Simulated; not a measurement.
## EuCd: parallel and opposed starts

Does EuCd prefer parallel or opposed moments?

Method: PBEsol with U = 6 eV on Eu f; plane-wave spin-polarised DFT, collinear, default PAW files, self-consistent single point.

## 1. The starting structure

It takes space group Pm-3m (No. 221, cubic). Conventional cell: a = 3.917 Å, b = 3.917 Å, c = 3.917 Å, α = 90.00°, β = 90.00°, γ = 90.00°. Nearest to Eu lie 8 Cd at 3.39 Å. Cd has 8 Eu at 3.39 Å nearest. Farther neighbours are not listed.

## 2. Start 1: ferro +

The first start has every moment pointing the same way.

The input, input.yaml:

```yaml
crystal:
  lattice:
    - [3.91685441, 0.0, 0.0]
    - [0.0, 3.91685441, 0.0]
    - [0.0, 0.0, 3.91685441]
  atoms:
    - { symbol: Eu, position: [0.5, 0.5, 0.5], spin: 7.0 }
    - { symbol: Cd, position: [0.0, 0.0, 0.0] }
magnetization:
  spin_polarized: true
kpoints:
  mp_grid: { grid: [10, 10, 10] }
hamiltonian:
  xc: pbesol
  hubbard:
    sites: [{ species: Eu, l: f, u_eff: 6.0 }]
    projectors: ortho-atomic
scf:
  occupations: { method: fermi_dirac, width: 0.1 }
  lower_state_search: "off"
checkpoint:
  write: ground.run
  compress: false
  write_wavefunctions: false
  write_every: 100000
```

Launch:

```bash
$ dft run input.yaml --threads 4 --pin off --max-ram 8192MiB --backend cpu --events-out ev --progress --plain --runs-dir out
```

Numbers of over 12 decimals in the logs are rounded to 6 here.

Log:

```text
Engine: dft, x86_64-unknown-linux-gnu
Pseudopotentials: kind: paw
Pseudopotential: Eu, paw, valence charge 17, recommended cutoff 420 eV (normal), Eu.paw
Pseudopotential: Cd, paw, valence charge 20, recommended cutoff 420 eV (normal), Cd.paw
Functional definition: PBEsol
  exchange = pbesol_x
  correlation = pbesol_c
Crystal: 2 atoms, lattice volume = 60.091 Å³
Basis set: ecut = 420 eV, 1189 PW (Γ)
Bands: 27, of which v1, the nominal top of the filled ones, is band 19 counted from 1 (18 counted from 0)
Symmetry: 48 space group operations
Space group: Pm-3m (ITA 221), of the structure as read, at distance tolerance 3.9e-5 Å
Magnetic group: BNS 221.92 (UNI 1594), of the structure as read, at distance tolerance 3.9e-5 Å
k-points: 56 of 1000
Non-local potential: Eu, projectors of the file, l = 0: 3, l = 1: 2, l = 2: 2, l = 3: 3
Non-local potential: Cd, projectors of the file, l = 0: 3, l = 1: 2, l = 2: 2, l = 3: 1
PAW form: soft (Blöchl's): semilocal exchange-correlation on the pseudo side does not see the compensation charge
PAW frozen core: Eu, regenerated for the run's functional, and the local potential with it (the file was generated under x = pbe(κ = 0.804, μ = 0.219515), c = pbe(β = 0.066725))
PAW frozen core: Cd, regenerated for the run's functional, and the local potential with it (the file was generated under x = pbe(κ = 0.804, μ = 0.219515), c = pbe(β = 0.066725))
PAW one-centre angular grid: Eu, 590 points (default); XC on 64 Gauss nodes
PAW one-centre angular grid: Cd, 590 points (default); XC on 64 Gauss nodes
Initial density: superposition of atomic densities (chi_scale 0.1, normalization cell)
Starting moments: Σ|m| = 7 μB on 1 of 2 sites
Initial wavefunctions: pseudopotential atomic-orbital guess
Functional: x = pbesol(κ = 0.804, μ = 0.123457), c = pbesol(β = 0.046)
SCF iter   1: F=—  HF=-16847.648923 eV  |F-HF|=—  |Δ(HF+E_count)|=         —  Δρ=2.68e-1 (↑2.68e-1 ↓1.99e-1)  dr2=4.25e0  dr2_m=2.99e1  M=7.983 μB ∫|m|=7.991 μB  β_m=1.00  ethr=3.10e-3  ⟨swp⟩=5.2  Hψ=10681  notcnv=0
preconditioner: auto → Kerker (q_TF=auto, 2.516 Å⁻¹)  [metal: Δε(μ)=0.007 eV  Ē_g=11.833 eV  σ=0.100 eV  W_gap=0.02  n_scr=18 (ndim 8)  ℏωp=24.9 eV  f_vac=0.000  D(μ)=2.37/eV (n_scr^D=18)]
spin=Collinear: Kerker preconditioning applied to the charge; magnetization (m = ρ↑ − ρ↓) channel mixes plain (no charge-response kernel on spin).
SCF iter   2: F=—  HF=-16839.474620 eV  |F-HF|=—  |Δ(HF+E_count)|=    8.17e0  Δρ=5.03e-2 (↑5.03e-2 ↓2.20e-2)  dr2=1.15e0  dr2_m=6.29e-1  M=7.642 μB ∫|m|=7.653 μB  β_m=1.00  ethr=3.10e-3  ⟨swp⟩=3.3  Hψ=7928  notcnv=0  defer=64
SCF iter   3: F=—  HF=-16843.178503 eV  |F-HF|=—  |Δ(HF+E_count)|=    3.70e0  Δρ=1.13e-2 (↑1.13e-2 ↓6.41e-3)  dr2=2.48e-1  dr2_m=1.01e-2  M=7.404 μB ∫|m|=7.415 μB  β_m=1.00  ethr=3.10e-3  ⟨swp⟩=3.3  Hψ=7561  notcnv=0  defer=154
SCF iter   4: F=—  HF=-16846.539099 eV  |F-HF|=—  |Δ(HF+E_count)|=    3.36e0  Δρ=6.52e-3 (↑6.52e-3 ↓5.80e-3)  dr2=3.31e-2  dr2_m=1.24e-2  M=7.280 μB ∫|m|=7.287 μB  β_m=0.30  ethr=6.70e-4  ⟨swp⟩=3.7  Hψ=6966  notcnv=0  defer=188
SCF iter   5: F=—  HF=-16847.712603 eV  |F-HF|=—  |Δ(HF+E_count)|=    1.17e0  Δρ=4.26e-3 (↑3.05e-3 ↓4.26e-3)  dr2=3.63e-3  dr2_m=6.50e-3  M=7.256 μB ∫|m|=7.263 μB  β_m=0.30  ethr=8.96e-5  ⟨swp⟩=2.4  Hψ=6509  notcnv=0  defer=217
SCF iter   6: F=—  HF=-16848.290255 eV  |F-HF|=—  |Δ(HF+E_count)|=   5.78e-1  Δρ=4.22e-3 (↑4.10e-3 ↓4.22e-3)  dr2=9.37e-4  dr2_m=9.12e-3  M=7.236 μB ∫|m|=7.243 μB  β_m=0.30  ethr=9.82e-6  ⟨swp⟩=2.6  Hψ=5498  notcnv=0  defer=217
SCF iter   7: F=—  HF=-16848.635588 eV  |F-HF|=—  |Δ(HF+E_count)|=   3.45e-1  Δρ=5.84e-3 (↑5.84e-3 ↓3.46e-3)  dr2=3.33e-3  dr2_m=1.17e-2  M=7.219 μB ∫|m|=7.225 μB  β_m=0.30  ethr=2.53e-6  ⟨swp⟩=3.6  Hψ=7478  notcnv=0  defer=228
SCF iter   8: F=—  HF=-16848.784043 eV  |F-HF|=—  |Δ(HF+E_count)|=   1.48e-1  Δρ=3.47e-3 (↑2.11e-3 ↓3.47e-3)  dr2=3.73e-3  dr2_m=3.34e-3  M=7.219 μB ∫|m|=7.225 μB  β_m=1.00  ethr=2.53e-6  ⟨swp⟩=3.0  Hψ=6664  notcnv=0  defer=228
SCF iter   9: F=—  HF=-16848.861859 eV  |F-HF|=—  |Δ(HF+E_count)|=   7.78e-2  Δρ=6.92e-4 (↑5.11e-4 ↓6.92e-4)  dr2=1.14e-4  dr2_m=1.62e-4  M=7.199 μB ∫|m|=7.204 μB  β_m=1.00  ethr=2.53e-6  ⟨swp⟩=2.4  Hψ=5146  notcnv=0  defer=228
SCF iter  10: F=—  HF=-16848.890681 eV  |F-HF|=—  |Δ(HF+E_count)|=   2.88e-2  Δρ=6.27e-4 (↑6.27e-4 ↓2.42e-4)  dr2=1.01e-4  dr2_m=1.01e-4  M=7.191 μB ∫|m|=7.197 μB  β_m=0.30  ethr=3.09e-7  ⟨swp⟩=2.9  Hψ=5617  notcnv=0  defer=228
SCF iter  11: F=—  HF=-16848.903945 eV  |F-HF|=—  |Δ(HF+E_count)|=   1.33e-2  Δρ=3.42e-4 (↑2.12e-4 ↓3.42e-4)  dr2=1.64e-5  dr2_m=3.98e-5  M=7.191 μB ∫|m|=7.197 μB  β_m=0.30  ethr=2.73e-7  ⟨swp⟩=2.2  Hψ=4508  notcnv=0  defer=225
Mixer restart at iter 11: flushing history
spin-set hold released at iteration 11 (settled: charge residual and site-moment steps within their bounds): the magnetisation degrees of freedom join the quasi-Newton model from the next iteration; the mixer history was flushed
SCF iter  12: F=—  HF=-16848.910565 eV  |F-HF|=—  |Δ(HF+E_count)|=   6.62e-3  Δρ=3.52e-4 (↑2.16e-4 ↓3.52e-4)  dr2=1.61e-5  dr2_m=4.26e-5  M=7.190 μB ∫|m|=7.196 μB  β_m=0.65  ethr=4.44e-8  ⟨swp⟩=3.0  Hψ=5206  notcnv=0  defer=223
SCF iter  13: F=—  HF=-16848.917295 eV  |F-HF|=—  |Δ(HF+E_count)|=   6.73e-3  Δρ=3.01e-4 (↑3.01e-4 ↓1.40e-4)  dr2=1.10e-5  dr2_m=2.67e-5  M=7.187 μB ∫|m|=7.192 μB  β_m=0.72  ethr=4.35e-8  ⟨swp⟩=3.1  Hψ=6303  notcnv=0  defer=224
SCF iter  14: F=—  HF=-16848.917297 eV  |F-HF|=—  |Δ(HF+E_count)|=   1.99e-6  Δρ=6.01e-5 (↑3.43e-5 ↓6.01e-5)  dr2=3.11e-6  dr2_m=5.12e-7  M=7.187 μB ∫|m|=7.193 μB  β_m=0.69  ethr=2.98e-8  ⟨swp⟩=2.0  Hψ=4332  notcnv=0  defer=224
SCF iter  15: F=—  HF=-16848.917296 eV  |F-HF|=—  |Δ(HF+E_count)|=   7.85e-7  Δρ=2.35e-5 (↑2.35e-5 ↓2.03e-5)  dr2=1.06e-8  dr2_m=2.62e-7  M=7.187 μB ∫|m|=7.192 μB  β_m=0.83  ethr=2.70e-10  ⟨swp⟩=7.2  Hψ=14941  notcnv=0
SCF iter  16: F=-16848.917297 eV  HF=-16848.917297 eV  |F-HF|=4.05e-8  |Δ(HF+E_count)|=   3.55e-7  Δρ=7.12e-6 (↑6.58e-6 ↓7.12e-6)  dr2=1.78e-9  dr2_m=2.56e-8  M=7.187 μB ∫|m|=7.192 μB  ethr=2.85e-11  ⟨swp⟩=3.7  Hψ=7570  notcnv=0
SCF 1 converged in 16 iterations: F = -16848.917297 eV  dr2 = 1.78e-9
  greatest PAW one-centre occupation: 1.001 electrons in one spin orbital (limit 2), on the Eu atom at site 0 (counted from 0), in its partial waves of l = 0
SCF converged after 16 iterations
Magnetization: 7.1867 μB (22.0933 up, 14.9067 down)
Absolute magnetization: 7.1932 μB (∫|ρ↑−ρ↓|, with the PAW one-centre terms)
Spin contamination: 0.0143 ħ² per cell (⟨S²⟩ above its minimum at these occupations)
Per-site moments (μB) at R_I (Å): [(6.972556, 1.399239), (0.025003, 1.399239)]
Free energy (F): -16848.917297 eV
Harris-Foulkes:  -16848.917297 eV  (|F-HF|=4.05e-8)
Internal energy: -16848.874876 eV  (E = F + TS)
E sigma→0 (E₀):  -16848.896087 eV
Entropy (-TS):   -0.042421 eV (-21.210 meV/atom)
Fermi energy:    11.309547 eV
--- Per-component energies (eV) ---
  E_band       = -465.341516
  E_kinetic    = 854.097391
  E_local      = -5317.647697  (includes V_loc(G=0)·N_el)
  E_nonlocal   = 519.165306
  E_hartree    = 2344.247548
  E_xc         = -349.995469
  E_vxc        = -421.625717  (∫ρ·V_xc dr)
  E_hubbard    = 0.144769  (on-site DFT+U / exact-exchange correction)
  E_vhub       = -20.589203  (the Hubbard potential's part of the band-sum identity)
  E_paw        = -10304.010126  (= ΣΔE_a)
  E_vpaw       = -767.235806  (= ΣTr[D̂ρ^β])
  E_aug_tail   = 0.000012  (compensation charges beyond the density's cutoff)
  E_ewald      = -4595.805402
  E_core_change = 0.928791  (= ΣΔE_core)
  E_smearing   = -0.042421  (= −TS)
  E_closure    = 0.000000  (closes the sum)
  Σ components = -16848.917297   (vs F -16848.917297, Δ=0.00e0)
Occupation matrices written to <dir>
```

Elapsed: 3.1 s, on 4 threads of Intel Xeon 6975P-C (Granite Rapids), shared host; peak memory 0.52 GiB.

In the SCF lines HF is the Harris–Foulkes energy and dr2 the Hartree energy of the density residual, in eV; the loop may stop once dr2 is under the threshold and the program's other checks hold. Hψ counts applications of the Hamiltonian.

Site moment by atom:

| atom | site moment (μB) |
| --- | --- |
| Eu1 | 6.97 |
| Cd2 | 0.03 |

The run ends ferromagnetic, with moments up to 6.97 μB.

## 3. Run 2 (antiferro q=(1/2,1/2,1/2) +−)

Wavevectors q are in fractions of the reciprocal vectors of the first cell as typed.

Opposed moments come next; the k mesh has the same density, so that energies compare.

This order needs a doubled cell of 4 atoms.

input.yaml, the sections that differ from step 2:

```yaml
crystal:
  lattice:
    - [7.83370882, 0.0, 0.0]
    - [3.91685441, 3.91685441, 0.0]
    - [3.91685441, 0.0, 3.91685441]
  atoms:
    - { symbol: Eu, position: [0.75, 0.5, 0.5], spin: 7.0 }
    - { symbol: Eu, position: [0.25, 0.5, 0.5], spin: -7.0 }
    - { symbol: Cd, position: [0.0, 0.0, 0.0] }
    - { symbol: Cd, position: [0.5, 0.0, 0.0] }
kpoints:
  mp_grid: { grid: [5, 10, 10] }
# magnetization, hamiltonian, scf, checkpoint: as in step 2
```

Log:

```text
[...]
Crystal: 4 atoms, lattice volume = 120.183 Å³
Basis set: ecut = 420 eV, 2397 PW (Γ)
Bands: 53, of which v1, the nominal top of the filled ones, is band 37 counted from 1 (36 counted from 0)
[... 1 set-up line as in the run before ...]
[...]
k-points: 28 of 500
[...]
Starting moments: Σ|m| = 14 μB on 2 of 4 sites
Starting magnetic order: antiferromagnet; a translation exchanges its spin sublattices: spin-degenerate at every k-point
[...]
SCF iter   1: F=—  HF=-33695.352230 eV  |F-HF|=—  |Δ(HF+E_count)|=         —  Δρ=2.37e-1 (↑2.37e-1 ↓2.37e-1)  dr2=8.15e0  dr2_m=5.99e1  M=0.000 μB ∫|m|=14.810 μB  β_m=1.00  ethr=3.10e-3  ⟨swp⟩=5.2  Hψ=4844  notcnv=0  defer=30
[...]
SCF iter   5: F=—  HF=-33695.116611 eV  |F-HF|=—  |Δ(HF+E_count)|=    3.40e0  Δρ=3.95e-3 (↑3.95e-3 ↓3.95e-3)  dr2=8.95e-3  dr2_m=1.42e-2  M=0.000 μB ∫|m|=14.230 μB  β_m=0.30  ethr=7.13e-5  ⟨swp⟩=2.5  Hψ=2692  notcnv=0  defer=146
[...]
spin-set hold released at iteration 5 (site moments contracting): the magnetisation degrees of freedom join the quasi-Newton model from the next iteration; the mixer history was flushed
SCF iter   6: F=—  HF=-33696.510283 eV  |F-HF|=—  |Δ(HF+E_count)|=    1.39e0  Δρ=4.65e-3 (↑4.65e-3 ↓4.65e-3)  dr2=3.04e-3  dr2_m=2.24e-2  M=0.000 μB ∫|m|=14.214 μB  β_m=0.60  ethr=1.21e-5  ⟨swp⟩=2.6  Hψ=2523  notcnv=0  defer=146
[...]
SCF iter  13: F=-33697.828026 eV  HF=-33697.828026 eV  |F-HF|=8.64e-9  |Δ(HF+E_count)|=   2.89e-8  Δρ=2.20e-6 (↑2.20e-6 ↓2.20e-6)  dr2=2.28e-8  dr2_m=9.66e-10  M=0.000 μB ∫|m|=14.201 μB  ethr=1.35e-10  ⟨swp⟩=17.4  Hψ=7221  notcnv=0
SCF 1 converged in 13 iterations: F = -33697.828026 eV  dr2 = 2.28e-8
[...]
SCF converged after 13 iterations
Magnetization: 0.0000 μB (37.0000 up, 37.0000 down)
Absolute magnetization: 14.2022 μB (∫|ρ↑−ρ↓|, with the PAW one-centre terms)
[...]
Per-site moments (μB) at R_I (Å): [(6.963689, 1.399239), (-6.963689, 1.399239), (-1.5834025505035977e-15, 1.399239), (1.6051245599492734e-15, 1.399239)]
Free energy (F): -33697.828026 eV
[...]
Internal energy: -33697.755791 eV  (E = F + TS)
E sigma→0 (E₀):  -33697.791909 eV
Entropy (-TS):   -0.072235 eV (-18.059 meV/atom)
Fermi energy:    11.291229 eV
[...]
Occupation matrices written to <dir>
```

It took 2.2 s on 4 threads; peak memory 0.75 GiB.

Site moment by atom:

| atom | site moment (μB) |
| --- | --- |
| Eu1 | 6.96 |
| Eu2 | -6.96 |
| Cd3 | 0.00 |
| Cd4 | 0.00 |

The run ends antiferromagnetic, with moments up to 6.96 μB, 1.64 meV an atom above the first run in free energy.

## 4. Run 3 (antiferro q=(0,1/2,1/2) +−)

A self-consistent run from these starting moments shows which magnetic state they lead to.

The cell is doubled to 4 atoms to hold this order.

This run holds the same structure in another cell (a 7.834 → 3.917 Å, b 5.539 → 7.834 Å, α 60.0 → 45.0°, β 45.0 → 90.0°, γ 45.0 → 90.0°).

input.yaml, the sections that differ from step 3:

```yaml
crystal:
  lattice:
    - [3.91685441, 0.0, 0.0]
    - [0.0, 7.83370882, 0.0]
    - [0.0, 3.91685441, 3.91685441]
  atoms:
    - { symbol: Eu, position: [0.5, 0.0, 0.5], spin: 7.0 }
    - { symbol: Eu, position: [0.5, 0.5, 0.5], spin: -7.0 }
    - { symbol: Cd, position: [0.0, 0.0, 0.0] }
    - { symbol: Cd, position: [0.0, 0.5, 0.0] }
kpoints:
  mp_grid: { grid: [10, 5, 10] }
# magnetization, hamiltonian, scf, checkpoint: as in step 3
```

Log:

```text
[...]
Crystal: 4 atoms, lattice volume = 120.183 Å³
Basis set: ecut = 420 eV, 2369 PW (Γ)
Bands: 53, of which v1, the nominal top of the filled ones, is band 37 counted from 1 (36 counted from 0)
Symmetry: 16 space group operations
[...]
k-points: 72 of 500
[...]
Starting moments: Σ|m| = 14 μB on 2 of 4 sites
[...]
Per-site moments (μB) at R_I (Å): [(7.007362, 1.399239), (-7.007362, 1.399239), (-1.2532097861851173e-15, 1.399239), (1.1179303202227163e-15, 1.399239)]
Free energy (F): -33697.869621 eV
[...]
Internal energy: -33697.795280 eV  (E = F + TS)
E sigma→0 (E₀):  -33697.832451 eV
Entropy (-TS):   -0.074341 eV (-18.585 meV/atom)
Fermi energy:    11.270058 eV
[...]
Occupation matrices written to <dir>
[key lines of the parts left out:]
SCF converged after 13 iterations
Magnetization: 0.0000 μB (37.0000 up, 37.0000 down)
```

Run time: 5.4 s. Hardware: 4 threads; peak memory 1 GiB.

Site moment by atom:

| atom | site moment (μB) |
| --- | --- |
| Eu1 | 7.01 |
| Eu2 | -7.01 |
| Cd3 | 0.00 |
| Cd4 | 0.00 |

The run ends antiferromagnetic, with moments up to 7.01 μB, 8.76 meV an atom below the first run in free energy.

## 5. Order 4, typed as antiferro q=(0,0,1/2) +−

A self-consistent run from these starting moments shows which magnetic state they lead to.

The cell is doubled to 4 atoms to hold this order.

This run holds the same structure in another cell (b 7.834 → 3.917 Å, c 5.539 → 7.834 Å, α 45.0 → 90.0°).

input.yaml, the sections that differ from step 4:

```yaml
crystal:
  lattice:
    - [3.91685441, 0.0, 0.0]
    - [0.0, 3.91685441, 0.0]
    - [0.0, 0.0, 7.83370882]
  atoms:
    - { symbol: Eu, position: [0.5, 0.5, 0.25], spin: 7.0 }
    - { symbol: Eu, position: [0.5, 0.5, 0.75], spin: -7.0 }
    - { symbol: Cd, position: [0.0, 0.0, 0.0] }
    - { symbol: Cd, position: [0.0, 0.0, 0.5] }
kpoints:
  mp_grid: { grid: [10, 10, 5] }
# magnetization, hamiltonian, scf, checkpoint: as in step 4
```

Log:

```text
[...]
Crystal: 4 atoms, lattice volume = 120.183 Å³
Basis set: ecut = 420 eV, 2355 PW (Γ)
Bands: 53, of which v1, the nominal top of the filled ones, is band 37 counted from 1 (36 counted from 0)
[... 1 set-up line as in the run before ...]
[...]
k-points: 63 of 500
[...]
Starting moments: Σ|m| = 14 μB on 2 of 4 sites
[...]
Per-site moments (μB) at R_I (Å): [(6.977099, 1.399239), (-6.977099, 1.399239), (3.316920097311397e-16, 1.399239), (-3.0294910865373637e-16, 1.399239)]
Free energy (F): -33697.839323 eV
[...]
Internal energy: -33697.767174 eV  (E = F + TS)
E sigma→0 (E₀):  -33697.803249 eV
Entropy (-TS):   -0.072149 eV (-18.037 meV/atom)
Fermi energy:    11.297670 eV
[...]
Occupation matrices written to <dir>
[key lines of the parts left out:]
SCF converged after 13 iterations
Magnetization: 0.0000 μB (37.0000 up, 37.0000 down)
```

Wall time 4.4 s (4 threads); peak memory 0.97 GiB.

The run ends antiferromagnetic, with moments up to 6.98 μB, 1.18 meV an atom below the first run in free energy.

## 6. Energies of the orders

Lowest of the starts tried; no proof of the ground state. Ranking, by row:

| typed order | final state | order kept | energy over the lowest (meV an atom) | energy (meV a magnetic atom) | largest moment (μB) | net moment (μB a cell) | atoms |
| --- | --- | --- | --- | --- | --- | --- | --- |
| antiferro q=(0,1/2,1/2) +- | antiferromagnetic | yes | 0 | 0 | 7.007 | 0 | 4 |
| antiferro q=(0,0,1/2) +- | antiferromagnetic | yes | 7.575 | 15.15 | 6.977 | 0 | 4 |
| ferro + | ferromagnetic | yes | 8.757 | 17.51 | 6.973 | 7.187 | 2 |
| antiferro q=(1/2,1/2,1/2) +- | antiferromagnetic | yes | 10.4 | 20.8 | 6.964 | 0 | 4 |

## 7. Do the couplings give these energies?

Couplings from a run on the lowest state (constrained moments), the nearest shells, then any above a tenth of the largest J:

| pair | distance (Å) | mean J (meV) | range within the shell (meV) |
| --- | --- | --- | --- |
| Eu–Eu | 3.92 | -0.399 | 0.042 |
| Eu–Eu | 5.54 | -0.387 | 0.028 |
| Eu–Eu | 6.78 | 0.790 | 0 |
| Eu–Eu | 7.83 | 0.262 | 0.042 |
| Eu–Eu | 8.76 | -0.00981 | 0.011 |
| Eu–Eu | 9.59 | -0.118 | 0.0089 |

With E = −Σ J e·e over ordered pairs, summed pair by pair out to 11.08 Å, the orders cost (meV a magnetic atom):

| typed order | self-consistent | from the couplings |
| --- | --- | --- |
| antiferro q=(0,1/2,1/2) +- | 0.0 | 0.0 |
| antiferro q=(0,0,1/2) +- | 15.1 | 13.9 |
| ferro + | 17.5 | 13.1 |
| antiferro q=(1/2,1/2,1/2) +- | 20.8 | 20.5 |

## 8. Outcome

| Item | Value |
| --- | --- |
| lowest state found | antiferromagnetic (typed antiferro q=(0,1/2,1/2) +−) |
| largest site moment in that state | 7.01 μB |
| net moment a cell in that state | 0 μB |
| next state | antiferromagnetic, 15.1 meV a magnetic atom higher |

**Reading.** Of the runs that finished, the antiferromagnetic state from the start «antiferro q=(0,1/2,1/2) +−» lies lowest, with moments up to 7.01 μB, 15 meV a magnetic atom below the next, another antiferromagnetic state. The moments on Eu change by no more than 1 % between the orders, so they keep their size. A coupling run on the lowest state with moments reads a negative rotation (-0.18 meV a cell at q = (-0.50, 0.00, -0.50) of its cell, a point of a coarse mesh), so another order, collinear or not, may lie lower; for orders in the ranking the self-consistent energies outweigh this reading. The couplings rank the orders otherwise than the self-consistent runs; why was not tested.

To bear in mind: Only free energies at a smearing of 0.1 eV are compared; with states at the Fermi level the differences shift at zero width. Only 4 distinct collinear end states were compared; further patterns, canted and longer-period orders are not in the ranking. The cell is a computed entry of a database, at its computed volume; whether it is the phase that this substance takes at low temperature was not checked, so the results belong to this structure alone. The program's own search for lower states was off in the run that this rests on. The 4f shell is half filled, so it carries no orbital moment to first order.

[Logs and program files are shortened in this print: banners, set-up blocks, solver, clock and traceback lines can be left out without a mark of their own.]

[Logs are printed without paths, hosts, clocks, repeated set-up lines and the standing remarks that a program may print on its own settings, such as how far it seeks lower states.]

[Hosts, paths, dates, database ids (printed as entryN), source tags and the programs' standing remarks are cut or masked in the printed files.]

[Where a cell is said to come from a database of computed structures, the database is the Materials Project.]
